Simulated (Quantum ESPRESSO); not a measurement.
# Energy-loss spectra of TePb at finite momentum, part 2 of 2

What would EELS show for TePb at finite q?

Quantum ESPRESSO 7.5; DFT, PBE, plane waves with norm-conserving potentials (PseudoDojo), scalar-relativistic, Liouville-Lanczos linear response at finite momentum transfer.

So far. Step 2 (Ground state): There is a gap, 0.74 eV on this mesh (points off the mesh can give less).

## Step 4: Loss function, TDDFT (continued)

|q| = 0.30 Å⁻¹. The momentum lies along (1.00, 0.00, 0.00); sum at mesh points, not converged in k. Table of loss function −Im 1/ε(q,E), q = 0.30 Å⁻¹ by energy loss; read off at these points:

```tsv
energy loss (eV)	loss function −Im 1/ε(q,E), q = 0.30 Å⁻¹
0	0
1	0.00291
2	0.00622
3	0.0106
4	0.0180
5	0.0416
6	0.156
7	0.218
8	0.273
9	0.351
10	0.480
11	0.712
12	1.14
13	1.85
14	2.36
15	1.95
16	1.30
17	0.894
18	0.681
19	0.574
20	0.522
21	0.495
22	0.466
23	0.419
24	0.359
25	0.301
26	0.254
27	0.219
28	0.195
29	0.179
30	0.168
31	0.161
32	0.156
33	0.153
34	0.150
35	0.149
36	0.148
37	0.149
38	0.152
39	0.156
40	0.161
```

The loss function −Im 1/ε(q,E), q = 0.30 Å⁻¹ has its highest peak at 14.1 eV.

## Step 5: Loss function, RPA

File eels.in:

```
&lr_input
  prefix = 'x'
  outdir = './tmp'
  restart = .false.
/
&lr_control
  calculator = 'lanczos'
  itermax = 300
  q1 = 0.21817
  q2 = 0.0
  q3 = 0.0
  approximation = 'RPA_with_CLFE'
  pseudo_hermitian = .true.
/
```

File spectrum.in:

```
&lr_input
  prefix = 'x'
  outdir = './tmp'
  eels = .true.
  itermax0 = 300
  itermax = 20000
  extrapolation = 'osc'
  epsil = 0.02205
  units = 1
  start = 0.0
  end = 40
  increment = 0.08
/
```

Command:

```bash
mpirun -n 4 turbo_eels.x -nk 4 -in eels.in
turbo_spectrum.x -in spectrum.in
```

The log of the run:

```text
[banner, memory and clock lines left out]

     IMPORTANT: XC functional enforced from input :
     Exchange-correlation= PBE
                           (   1   4   3   4   0   0   0)
     Any further DFT definition will be discarded

     G-vector sticks info

     I. Timrov, N. Vast, R. Gebauer, and S. Baroni,
     Electron energy loss and inelastic x-ray scattering cross sections
     from time-dependent density-functional perturbation theory
     Phys. Rev. B 88, 064301 (2013); ibid. 91, 139901 (2015).

     I. Timrov, N. Vast, R. Gebauer, and S. Baroni,
[...]
Lanczos iteration:    299
     alpha(00000299)=  0.000000
     beta (00000299)= 36.090972
     gamma(00000299)= 36.090972
     z1=       1  0.000000000000000E+00  0.000000000000000E+00

     Lanczos iteration:    300
     alpha(00000300)=  0.000000
     beta (00000300)= 36.063593
     gamma(00000300)= 36.063593
     z1=       1 -0.704476073653987E-02 -0.743286562848108E-14
     End of Lanczos iterations

     Finished linear response calculation...

                                        0.00s GPU  (     150 calls)
                                        0.00s GPU  (    1800 calls)

     US routines

     EELS routines
                                        0.00s GPU  (     150 calls)
```

The job ended after 4.1 min (4 MPI ranks of Arm Neoverse V1, shared host; peak memory 0.21 GiB; 16 min of CPU time).

Read-outs, printed or worked out from the files:

| Property | Result |
| --- | --- |
| f-sum rule violated by | 67.65 % |
| centre of weight of the strongest loss peak in the window | 14.02 eV |

|q| = 0.30 Å⁻¹. The momentum lies along (1.00, 0.00, 0.00); sum at mesh points, not converged in k. Loss function −Im 1/ε(q,E), q = 0.30 Å⁻¹ against energy loss; read off at these points:

```tsv
energy loss (eV)	loss function −Im 1/ε(q,E), q = 0.30 Å⁻¹
0	0
2	0.00622
4	0.0178
6	0.158
8	0.289
10	0.506
12	1.17
14	2.22
16	1.23
18	0.669
20	0.524
22	0.475
24	0.372
26	0.265
28	0.202
30	0.171
32	0.154
34	0.144
36	0.139
38	0.142
40	0.152
```

The centre of weight of the strongest loss peak goes from 14.1 to 14.0 eV, at about the same cost.

## Step 6: Results

| Property | Result |
| --- | --- |
| centre of weight of the strongest loss peak in the window (loss function, TDDFT, q = 0.30 per Å) | 14.1 eV |
| centre of weight of the strongest loss peak in the window (loss function, RPA, q = 0.30 per Å) | 14.0 eV |

What this shows: The centre of weight of the loss peak changes by under 1 % in “loss function, RPA”. At q = 0.30 Å⁻¹ the loss function has distinct maxima near 14.0 eV. Heights and fine structure depend on the k-mesh and the broadening typed, and on the length of the Lanczos chain. Spin-orbit coupling is left out although heavy atoms are present. The window ends at 40 eV, and stronger loss can lie above it. Excitons are missing, and the PBE gap shifts the onset of loss.

[Machine, clock, banner and «Message from routine» lines are left out of the logs.]

[Logs are printed without paths, hosts, clocks, repeated set-up lines and the standing remarks that a program may print on its own settings, such as how far it seeks lower states.]

[Hosts, paths, dates, database ids (printed as entryN), source tags and the programs' standing remarks are cut or masked in the printed files.]
